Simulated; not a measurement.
**GdSi: parallel and opposed starts**

A self-consistent run ends on one state, which hangs on the start. Several orders of GdSi are therefore started and their energies compared.

Main program and level: unnamed code; LDA; plane-wave spin-polarised DFT, collinear, default PAW files, self-consistent single point.

## (1) Set-up

Symmetry: Pnma, No. 62, orthorhombic system. The conventional cell has a = 7.944 Å, b = 3.890 Å, c = 5.764 Å, α = 90.00°, β = 90.00°, γ = 90.00°. Gd has 7 Si at 2.99 to 3.13 Å nearest. Nearest to Si lie 2 Si at 2.45 Å and 7 Gd at 2.99 to 3.13 Å. Farther neighbours are not listed. That group holds within 0.01 Å; judged at 0.001 Å it is P2_1/m (No. 11).

## (2) Order 1, typed as ferro ++++

The first start has every moment pointing the same way.

Input file input.yaml:

```yaml
crystal:
  lattice:
    - [5.7642559145, 0.0, 0.0]
    - [0.0, 3.8902639601, 0.0]
    - [-0.0041104824, 0.0, 7.9441492404]
  atoms:
    - { symbol: Gd, position: [0.88450982, 0.25, 0.17920965], spin: 7.0 }
    - { symbol: Gd, position: [0.38384708, 0.75, 0.32073878], spin: 7.0 }
    - { symbol: Gd, position: [0.11549018, 0.75, 0.82079034], spin: 7.0 }
    - { symbol: Gd, position: [0.61615292, 0.25, 0.67926122], spin: 7.0 }
    - { symbol: Si, position: [0.3797257, 0.25, 0.03350882] }
    - { symbol: Si, position: [0.12107471, 0.25, 0.53390405] }
    - { symbol: Si, position: [0.6202743, 0.75, 0.96649118] }
    - { symbol: Si, position: [0.87892529, 0.75, 0.46609595] }
magnetization:
  spin_polarized: true
kpoints:
  mp_grid: { grid: [8, 12, 6] }
hamiltonian:
  xc: lda
scf:
  occupations: { method: fermi_dirac, width: 0.05 }
  lower_state_search: "off"
checkpoint:
  write: ground.run
  compress: false
  write_wavefunctions: false
  write_every: 100000
```

Started as:

```
> dft run input.yaml --threads 4 --pin off --max-ram 8192MiB --backend cpu --events-out ev --progress --plain --runs-dir out
```

Numbers of over 12 decimals in the logs are rounded to 6 here.

The program printed:

```text
Engine: dft, aarch64-unknown-linux-gnu
Pseudopotentials: kind: paw
Pseudopotential: Gd, paw, valence charge 18, recommended cutoff 420 eV (normal), Gd.paw
Pseudopotential: Si, paw, valence charge 4, recommended cutoff 420 eV (normal), Si.paw
Functional definition: SPW92
  exchange = slater_x
  correlation = pw_c
Crystal: 8 atoms, lattice volume = 178.143 Å³
Basis set: ecut = 420 eV, 3521 PW (Γ)
Bands: 70, of which v1, the nominal top of the filled ones, is band 44 counted from 1 (43 counted from 0)
Symmetry: 4 space group operations
Space group: P21/m (ITA 11), of the structure as read, at distance tolerance 5.6e-5 Å
Magnetic group: BNS 11.50 (UNI 57), of the structure as read, at distance tolerance 5.6e-5 Å
k-points: 182 of 576
Non-local potential: Gd, projectors of the file, l = 0: 3, l = 1: 2, l = 2: 2, l = 3: 3
Non-local potential: Si, projectors of the file, l = 0: 2, l = 1: 2, l = 2: 2
PAW form: soft (Blöchl's): semilocal exchange-correlation on the pseudo side does not see the compensation charge
PAW frozen core: Gd, regenerated for the run's functional, and the local potential with it (the file was generated under x = pbe(κ = 0.804, μ = 0.219515), c = pbe(β = 0.066725))
PAW frozen core: Si, regenerated for the run's functional, and the local potential with it (the file was generated under x = pbe(κ = 0.804, μ = 0.219515), c = pbe(β = 0.066725))
PAW one-centre angular grid: Gd, 590 points (default); XC on 64 Gauss nodes
PAW one-centre angular grid: Si, 110 points (default); XC on 64 Gauss nodes
Initial density: superposition of atomic densities (chi_scale 0.1, normalization cell)
Starting moments: Σ|m| = 28 μB on 4 of 8 sites
Initial wavefunctions: pseudopotential atomic-orbital guess
Functional: x = slater, c = lda
SCF iter   1: F=—  HF=-38940.681116 eV  |F-HF|=—  |Δ(HF+E_count)|=         —  Δρ=2.55e-1 (↑1.95e-1 ↓2.55e-1)  dr2=9.26e0  dr2_m=8.22e1  M=30.404 μB ∫|m|=30.625 μB  β_m=1.00  ethr=3.10e-3  ⟨swp⟩=6.5  Hψ=108810  notcnv=0  defer=145
preconditioner: auto → Kerker (q_TF=auto, 2.426 Å⁻¹)  [metal: Δε(μ)=0.000 eV  Ē_g=10.017 eV  σ=0.050 eV  W_gap=0.00  n_scr=44 (ndim 8)  ℏωp=24.9 eV  f_vac=0.000  D(μ)=5.70/eV (n_scr^D=44)]
spin=Collinear: Kerker preconditioning applied to the charge; magnetization (m = ρ↑ − ρ↓) channel mixes plain (no charge-response kernel on spin).
SCF iter   2: F=—  HF=-38926.895716 eV  |F-HF|=—  |Δ(HF+E_count)|=    1.38e1  Δρ=1.44e-2 (↑1.44e-2 ↓1.13e-2)  dr2=1.08e0  dr2_m=1.50e-1  M=28.944 μB ∫|m|=29.245 μB  β_m=0.30  ethr=3.10e-3  ⟨swp⟩=3.0  Hψ=60379  notcnv=0  defer=1770
SCF iter   3: F=—  HF=-38938.661133 eV  |F-HF|=—  |Δ(HF+E_count)|=    1.18e1  Δρ=2.65e-2 (↑8.19e-3 ↓2.65e-2)  dr2=2.16e0  dr2_m=2.72e-1  M=29.479 μB ∫|m|=29.795 μB  β_m=1.00  ethr=1.23e-3  ⟨swp⟩=2.7  Hψ=49038  notcnv=0  defer=1849
SCF iter   4: F=—  HF=-38942.747809 eV  |F-HF|=—  |Δ(HF+E_count)|=    4.09e0  Δρ=1.02e-2 (↑2.74e-3 ↓1.02e-2)  dr2=1.51e-1  dr2_m=4.63e-2  M=28.904 μB ∫|m|=29.184 μB  β_m=0.30  ethr=1.23e-3  ⟨swp⟩=3.8  Hψ=53823  notcnv=0  defer=1780
SCF iter   5: F=—  HF=-38945.813804 eV  |F-HF|=—  |Δ(HF+E_count)|=    3.07e0  Δρ=3.44e-3 (↑2.55e-3 ↓3.44e-3)  dr2=2.34e-2  dr2_m=1.05e-2  M=29.066 μB ∫|m|=29.355 μB  β_m=1.00  ethr=1.72e-4  ⟨swp⟩=3.2  Hψ=55450  notcnv=0  defer=1592
SCF iter   6: F=—  HF=-38947.268737 eV  |F-HF|=—  |Δ(HF+E_count)|=    1.45e0  Δρ=1.73e-3 (↑7.93e-4 ↓1.73e-3)  dr2=2.37e-3  dr2_m=1.92e-3  M=28.914 μB ∫|m|=29.191 μB  β_m=0.30  ethr=2.66e-5  ⟨swp⟩=2.5  Hψ=49621  notcnv=0  defer=1592
SCF iter   7: F=—  HF=-38948.006446 eV  |F-HF|=—  |Δ(HF+E_count)|=   7.38e-1  Δρ=9.54e-4 (↑8.72e-4 ↓9.54e-4)  dr2=2.96e-3  dr2_m=9.19e-4  M=28.944 μB ∫|m|=29.218 μB  β_m=1.00  ethr=2.69e-6  ⟨swp⟩=2.1  Hψ=49168  notcnv=0  defer=1592
SCF iter   8: F=—  HF=-38948.375016 eV  |F-HF|=—  |Δ(HF+E_count)|=   3.69e-1  Δρ=1.49e-3 (↑7.00e-4 ↓1.49e-3)  dr2=9.07e-3  dr2_m=3.28e-4  M=28.936 μB ∫|m|=29.205 μB  β_m=1.00  ethr=2.69e-6  ⟨swp⟩=2.0  Hψ=46293  notcnv=0  defer=1586
SCF iter   9: F=—  HF=-38948.557849 eV  |F-HF|=—  |Δ(HF+E_count)|=   1.83e-1  Δρ=1.54e-3 (↑1.09e-3 ↓1.54e-3)  dr2=1.08e-2  dr2_m=1.04e-4  M=28.939 μB ∫|m|=29.205 μB  β_m=1.00  ethr=2.69e-6  ⟨swp⟩=2.0  Hψ=45540  notcnv=0  defer=1586
SCF iter  10: F=—  HF=-38948.650890 eV  |F-HF|=—  |Δ(HF+E_count)|=   9.30e-2  Δρ=8.35e-4 (↑8.35e-4 ↓8.29e-4)  dr2=4.86e-3  dr2_m=8.61e-6  M=28.930 μB ∫|m|=29.194 μB  β_m=0.30  ethr=2.69e-6  ⟨swp⟩=2.0  Hψ=39402  notcnv=0  defer=1586
[...]
SCF iter  12: F=—  HF=-38948.723985 eV  |F-HF|=—  |Δ(HF+E_count)|=   2.38e-2  Δρ=1.73e-4 (↑1.42e-4 ↓1.73e-4)  dr2=1.80e-4  dr2_m=3.33e-6  M=28.925 μB ∫|m|=29.187 μB  β_m=1.00  ethr=3.77e-7  ⟨swp⟩=2.0  Hψ=43497  notcnv=0  defer=1586
SCF iter  13: F=—  HF=-38948.736198 eV  |F-HF|=—  |Δ(HF+E_count)|=   1.22e-2  Δρ=1.97e-4 (↑1.42e-4 ↓1.97e-4)  dr2=1.58e-4  dr2_m=6.06e-6  M=28.921 μB ∫|m|=29.182 μB  β_m=0.30  ethr=2.04e-7  ⟨swp⟩=2.0  Hψ=45144  notcnv=0  defer=1586
Mixer restart at iter 13: flushing history
spin-set hold released at iteration 13 (settled: charge residual and site-moment steps within their bounds): the magnetisation degrees of freedom join the quasi-Newton model from the next iteration; the mixer history was flushed
SCF iter  14: F=—  HF=-38948.742262 eV  |F-HF|=—  |Δ(HF+E_count)|=   6.06e-3  Δρ=1.05e-4 (↑1.05e-4 ↓8.46e-5)  dr2=3.38e-5  dr2_m=5.31e-6  M=28.922 μB ∫|m|=29.183 μB  β_m=0.65  ethr=1.79e-7  ⟨swp⟩=2.0  Hψ=31279  notcnv=0  defer=1586
SCF iter  15: F=—  HF=-38948.748426 eV  |F-HF|=—  |Δ(HF+E_count)|=   6.16e-3  Δρ=1.13e-4 (↑6.81e-5 ↓1.13e-4)  dr2=4.41e-5  dr2_m=1.66e-6  M=28.920 μB ∫|m|=29.180 μB  β_m=0.56  ethr=3.85e-8  ⟨swp⟩=2.7  Hψ=50160  notcnv=0  defer=1586
SCF iter  16: F=—  HF=-38948.748400 eV  |F-HF|=—  |Δ(HF+E_count)|=   2.65e-5  Δρ=1.15e-4 (↑4.06e-5 ↓1.15e-4)  dr2=3.67e-5  dr2_m=3.18e-6  M=28.924 μB ∫|m|=29.184 μB  β_m=0.52  ethr=3.85e-8  ⟨swp⟩=2.0  Hψ=40819  notcnv=0  defer=1586
SCF iter  17: F=—  HF=-38948.748396 eV  |F-HF|=—  |Δ(HF+E_count)|=   4.48e-6  Δρ=6.01e-5 (↑2.22e-5 ↓6.01e-5)  dr2=1.11e-5  dr2_m=7.61e-7  M=28.924 μB ∫|m|=29.183 μB  β_m=0.76  ethr=3.85e-8  ⟨swp⟩=1.4  Hψ=28601  notcnv=0  defer=1586
SCF iter  18: F=—  HF=-38948.748394 eV  |F-HF|=—  |Δ(HF+E_count)|=   1.97e-6  Δρ=1.11e-5 (↑6.01e-6 ↓1.11e-5)  dr2=5.54e-7  dr2_m=1.99e-8  M=28.923 μB ∫|m|=29.182 μB  β_m=0.71  ethr=1.26e-8  ⟨swp⟩=1.9  Hψ=36997  notcnv=0  defer=1586
SCF iter  19: F=—  HF=-38948.748393 eV  |F-HF|=—  |Δ(HF+E_count)|=   7.05e-8  Δρ=6.91e-6 (↑2.77e-6 ↓6.91e-6)  dr2=2.03e-7  dr2_m=1.10e-8  M=28.922 μB ∫|m|=29.182 μB  β_m=0.55  ethr=6.30e-10  ⟨swp⟩=2.4  Hψ=38739  notcnv=0  defer=1586
SCF iter  20: F=-38948.748393 eV  HF=-38948.748393 eV  |F-HF|=3.27e-9  |Δ(HF+E_count)|=   3.48e-8  Δρ=2.01e-6 (↑1.01e-6 ↓2.01e-6)  dr2=1.08e-8  dr2_m=2.03e-9  M=28.922 μB ∫|m|=29.182 μB  ethr=1.14e-10  ⟨swp⟩=2.6  Hψ=48677  notcnv=0
SCF 1 converged in 20 iterations: F = -38948.748393 eV  dr2 = 1.08e-8
  greatest PAW one-centre occupation: 0.997 electrons in one spin orbital (limit 2), on the Gd atom at site 2 (counted from 0), in its partial waves of l = 0
SCF converged after 20 iterations
Magnetization: 28.9222 μB (58.4611 up, 29.5389 down)
Absolute magnetization: 29.1820 μB (∫|ρ↑−ρ↓|, with the PAW one-centre terms)
Spin contamination: 0.0854 ħ² per cell (⟨S²⟩ above its minimum at these occupations)
Per-site moments (μB) at R_I (Å): [(7.019615, 1.234501), (7.018746, 1.233929), (7.019615, 1.234501), (7.018746, 1.233929), (-0.026726, 1.009603), (-0.026751, 1.012200), (-0.026726, 1.009603), (-0.026751, 1.012200)]
Free energy (F): -38948.748393 eV
Harris-Foulkes:  -38948.748393 eV  (|F-HF|=3.27e-9)
Internal energy: -38948.692601 eV  (E = F + TS)
E sigma→0 (E₀):  -38948.720497 eV
Entropy (-TS):   -0.055793 eV (-6.974 meV/atom)
Fermi energy:    12.026558 eV
--- Per-component energies (eV) ---
  E_band       = -14.021841
  E_kinetic    = 1782.815937
  E_local      = -8858.458476  (includes V_loc(G=0)·N_el)
  E_nonlocal   = 1288.079148
  E_hartree    = 3712.376597
  E_xc         = -1149.521668
  E_vxc        = -1204.975375  (∫ρ·V_xc dr)
  E_paw        = -26927.310210  (= ΣΔE_a)
  E_vpaw       = -446.232038  (= ΣTr[D̂ρ^β])
  E_aug_tail   = 0.000024  (compensation charges beyond the density's cutoff)
  E_ewald      = -8802.127408
  E_core_change = 5.453455  (= ΣΔE_core)
  E_smearing   = -0.055793  (= −TS)
  E_closure    = -0.000000  (closes the sum)
  Σ components = -38948.748393   (vs F -38948.748393, Δ=0.00e0)
```

The job ended after 2.8 min (4 threads of Arm Neoverse V1, shared host; peak memory 2.6 GiB; 9.6 min of CPU time).

Site moment by atom:

```
atom  site moment (μB)
 Gd1              7.02
 Gd2              7.02
 Gd3              7.02
 Gd4              7.02
 Si5             -0.03
 Si6             -0.03
 Si7             -0.03
 Si8             -0.03
```

The run ends ferromagnetic, with moments up to 7.02 μB.

## (3) Order 2, typed as antiferro +−+−

Opposed moments come next; the k mesh has the same density, so that energies compare.

input.yaml, the sections that differ from step 2:

```yaml
crystal:
  lattice:
    - [5.7642559145, 0.0, 0.0]
    - [0.0, 3.8902639601, 0.0]
    - [-0.0041104824, 0.0, 7.9441492404]
  atoms:
    - { symbol: Gd, position: [0.88450982, 0.25, 0.17920965], spin: 7.0 }
    - { symbol: Gd, position: [0.38384708, 0.75, 0.32073878], spin: -7.0 }
    - { symbol: Gd, position: [0.11549018, 0.75, 0.82079034], spin: 7.0 }
    - { symbol: Gd, position: [0.61615292, 0.25, 0.67926122], spin: -7.0 }
    - { symbol: Si, position: [0.3797257, 0.25, 0.03350882] }
    - { symbol: Si, position: [0.12107471, 0.25, 0.53390405] }
    - { symbol: Si, position: [0.6202743, 0.75, 0.96649118] }
    - { symbol: Si, position: [0.87892529, 0.75, 0.46609595] }
# magnetization, kpoints, hamiltonian, scf, checkpoint: as in step 2
```

The program printed:

```text
[...]
Crystal: 8 atoms, lattice volume = 178.143 Å³
Basis set: ecut = 420 eV, 3521 PW (Γ)
Bands: 70, of which v1, the nominal top of the filled ones, is band 44 counted from 1 (43 counted from 0)
Symmetry: 4 space group operations
[...]
k-points: 182 of 576
[...]
Starting moments: Σ|m| = 28 μB on 4 of 8 sites
Starting magnetic order: compensated ferrimagnet; no operation exchanges its spin sublattices
[...]
SCF iter   1: F=—  HF=-38940.849452 eV  |F-HF|=—  |Δ(HF+E_count)|=         —  Δρ=2.27e-1 (↑2.27e-1 ↓2.27e-1)  dr2=9.24e0  dr2_m=8.24e1  M=0.003 μB ∫|m|=29.486 μB  β_m=1.00  ethr=3.10e-3  ⟨swp⟩=6.2  Hψ=113634  notcnv=0  defer=190
[...]
SCF iter  11: F=—  HF=-38948.654488 eV  |F-HF|=—  |Δ(HF+E_count)|=   4.77e-2  Δρ=2.78e-4 (↑2.78e-4 ↓2.75e-4)  dr2=4.73e-4  dr2_m=6.36e-6  M=0.003 μB ∫|m|=28.668 μB  β_m=0.30  ethr=1.60e-6  ⟨swp⟩=2.0  Hψ=45107  notcnv=0  defer=1334
[...]
spin-set hold released at iteration 11 (site moments contracting): the magnetisation degrees of freedom join the quasi-Newton model from the next iteration; the mixer history was flushed
SCF iter  12: F=—  HF=-38948.678837 eV  |F-HF|=—  |Δ(HF+E_count)|=   2.43e-2  Δρ=1.88e-4 (↑1.88e-4 ↓1.83e-4)  dr2=2.00e-4  dr2_m=1.03e-5  M=0.002 μB ∫|m|=28.668 μB  β_m=0.65  ethr=5.37e-7  ⟨swp⟩=2.0  Hψ=37476  notcnv=0  defer=1334
[...]
SCF iter  19: F=-38948.703271 eV  HF=-38948.703271 eV  |F-HF|=1.59e-8  |Δ(HF+E_count)|=   5.26e-8  Δρ=1.46e-6 (↑1.46e-6 ↓1.04e-6)  dr2=1.46e-8  dr2_m=4.25e-10  M=0.002 μB ∫|m|=28.671 μB  ethr=1.14e-10  ⟨swp⟩=3.0  Hψ=46638  notcnv=0
SCF 1 converged in 19 iterations: F = -38948.703271 eV  dr2 = 1.46e-8
[...]
SCF converged after 19 iterations
Magnetization: 0.0024 μB (44.0012 up, 43.9988 down)
Absolute magnetization: 28.6723 μB (∫|ρ↑−ρ↓|, with the PAW one-centre terms)
[...]
Per-site moments (μB) at R_I (Å): [(6.987148, 1.234501), (-6.986528, 1.233929), (6.987148, 1.234501), (-6.986528, 1.233929), (-0.00600455, 1.009603), (0.00593382, 1.012200), (-0.00600455, 1.009603), (0.00593382, 1.012200)]
Free energy (F): -38948.703271 eV
[...]
Internal energy: -38948.652739 eV  (E = F + TS)
E sigma→0 (E₀):  -38948.678005 eV
Entropy (-TS):   -0.050532 eV (-6.317 meV/atom)
Fermi energy:    11.993420 eV
[...]
```

Wall time 2.4 min (4 threads); peak memory 2.8 GiB; 9.5 min of CPU time.

Site moment by atom:

```
atom  site moment (μB)
 Gd1              6.99
 Gd2             -6.99
 Gd3              6.99
 Gd4             -6.99
 Si5             -0.01
 Si6              0.01
 Si7             -0.01
 Si8              0.01
```

The run ends antiferromagnetic, with moments up to 6.99 μB, 5.64 meV an atom above the first run in free energy.

## (4) Start 3: antiferro q=(0,0,1/2) +−+−−++−

Wavevectors q are in fractions of the reciprocal vectors of the first cell as typed.

This order needs a doubled cell of 16 atoms.

Input file input.yaml:

```yaml
crystal:
  lattice:
    - [5.7642559145, 0.0, 0.0]
    - [0.0, 3.8902639601, 0.0]
    - [-0.0082209648, 0.0, 15.8882984808]
  atoms:
    - { symbol: Gd, position: [0.88450982, 0.25, 0.089604825], spin: 7.0 }
    - { symbol: Gd, position: [0.88450982, 0.25, 0.589604825], spin: -7.0 }
    - { symbol: Gd, position: [0.38384708, 0.75, 0.16036939], spin: 7.0 }
    - { symbol: Gd, position: [0.38384708, 0.75, 0.66036939], spin: -7.0 }
    - { symbol: Gd, position: [0.11549018, 0.75, 0.41039517], spin: -7.0 }
    - { symbol: Gd, position: [0.11549018, 0.75, 0.91039517], spin: 7.0 }
    - { symbol: Gd, position: [0.61615292, 0.25, 0.33963061], spin: 7.0 }
    - { symbol: Gd, position: [0.61615292, 0.25, 0.83963061], spin: -7.0 }
    - { symbol: Si, position: [0.3797257, 0.25, 0.01675441] }
    - { symbol: Si, position: [0.3797257, 0.25, 0.51675441] }
    - { symbol: Si, position: [0.12107471, 0.25, 0.266952025] }
    - { symbol: Si, position: [0.12107471, 0.25, 0.766952025] }
    - { symbol: Si, position: [0.6202743, 0.75, 0.48324559] }
    - { symbol: Si, position: [0.6202743, 0.75, 0.98324559] }
    - { symbol: Si, position: [0.87892529, 0.75, 0.233047975] }
    - { symbol: Si, position: [0.87892529, 0.75, 0.733047975] }
magnetization:
  spin_polarized: true
kpoints:
  mp_grid: { grid: [8, 12, 3] }
hamiltonian:
  xc: lda
scf:
  occupations: { method: fermi_dirac, width: 0.05 }
  lower_state_search: "off"
checkpoint:
  write: ground.run
  compress: false
  write_wavefunctions: false
  write_every: 100000
```

The program printed:

```text
[...]
Crystal: 16 atoms, lattice volume = 356.287 Å³
Basis set: ecut = 420 eV, 6995 PW (Γ)
Bands: 140, of which v1, the nominal top of the filled ones, is band 88 counted from 1 (87 counted from 0)
Symmetry: 2 space group operations
[...]
k-points: 91 of 288 (time reversal used)
[...]
Starting moments: Σ|m| = 56 μB on 8 of 16 sites
[...]
Free energy (F): -77897.481503 eV
[...]
Internal energy: -77897.380066 eV  (E = F + TS)
E sigma→0 (E₀):  -77897.430785 eV
Entropy (-TS):   -0.101437 eV (-6.340 meV/atom)
Fermi energy:    12.008246 eV
[...]
[key lines of the parts left out:]
SCF converged after 20 iterations
Magnetization: 0.0000 μB (88.0000 up, 88.0000 down)
```

Elapsed: 5.3 min, on 4 threads; peak memory 4.7 GiB.

Site moment by atom:

```
atom  site moment (μB)
 Gd1              7.02
 Gd2             -7.02
 Gd3              7.02
 Gd4             -7.02
 Gd5             -7.00
 Gd6              7.00
 Gd7              6.99
 Gd8             -6.99
 Si9             -0.02
Si10              0.02
Si11             -0.01
Si12              0.01
Si13              0.01
Si14             -0.01
Si15             -0.02
Si16              0.02
```

The run ends antiferromagnetic, with moments up to 7.02 μB, 0.955 meV an atom above the first run in free energy.

## (5) Order 4, typed as antiferro ++−−

The density is converged from the given moments; the state reached depends on that start.

input.yaml, the sections that differ from step 4:

```yaml
crystal:
  lattice:
    - [5.7642559145, 0.0, 0.0]
    - [0.0, 3.8902639601, 0.0]
    - [-0.0041104824, 0.0, 7.9441492404]
  atoms:
    - { symbol: Gd, position: [0.88450982, 0.25, 0.17920965], spin: 7.0 }
    - { symbol: Gd, position: [0.38384708, 0.75, 0.32073878], spin: 7.0 }
    - { symbol: Gd, position: [0.11549018, 0.75, 0.82079034], spin: -7.0 }
    - { symbol: Gd, position: [0.61615292, 0.25, 0.67926122], spin: -7.0 }
    - { symbol: Si, position: [0.3797257, 0.25, 0.03350882] }
    - { symbol: Si, position: [0.12107471, 0.25, 0.53390405] }
    - { symbol: Si, position: [0.6202743, 0.75, 0.96649118] }
    - { symbol: Si, position: [0.87892529, 0.75, 0.46609595] }
kpoints:
  mp_grid: { grid: [8, 12, 6] }
# magnetization, hamiltonian, scf, checkpoint: as in step 4
```

The program printed:

```text
[...]
Crystal: 8 atoms, lattice volume = 178.143 Å³
Basis set: ecut = 420 eV, 3521 PW (Γ)
Bands: 70, of which v1, the nominal top of the filled ones, is band 44 counted from 1 (43 counted from 0)
Symmetry: 2 space group operations
[...]
k-points: 182 of 576 (time reversal used)
[...]
Starting moments: Σ|m| = 28 μB on 4 of 8 sites
[...]
Per-site moments (μB) at R_I (Å): [(6.995953, 1.234501), (6.995890, 1.233929), (-6.995954, 1.234501), (-6.995892, 1.233929), (-0.00526972, 1.009603), (0.00519682, 1.012200), (0.00526969, 1.009603), (-0.00519685, 1.012200)]
Free energy (F): -38948.734818 eV
[...]
Internal energy: -38948.682089 eV  (E = F + TS)
E sigma→0 (E₀):  -38948.708453 eV
Entropy (-TS):   -0.052728 eV (-6.591 meV/atom)
Fermi energy:    11.987758 eV
[...]
[key lines of the parts left out:]
SCF converged after 19 iterations
Magnetization: -0.0000 μB (44.0000 up, 44.0000 down)
```

The job ended after 4.2 min (4 threads; peak memory 2.9 GiB; 17 min of CPU time).

The run ends antiferromagnetic, with moments up to 7.00 μB, 1.70 meV an atom above the first run in free energy.

(Continued in part 2 of 2.)

[Logs and program files are shortened in this print: banners, set-up blocks, solver, clock and traceback lines can be left out without a mark of their own.]

[Logs are printed without paths, hosts, clocks, repeated set-up lines and the standing remarks that a program may print on its own settings, such as how far it seeks lower states.]

[Hosts, paths, dates, database ids (printed as entryN), source tags and the programs' standing remarks are cut or masked in the printed files.]

[Where a cell is said to come from a database of computed structures, the database is the Materials Project.]
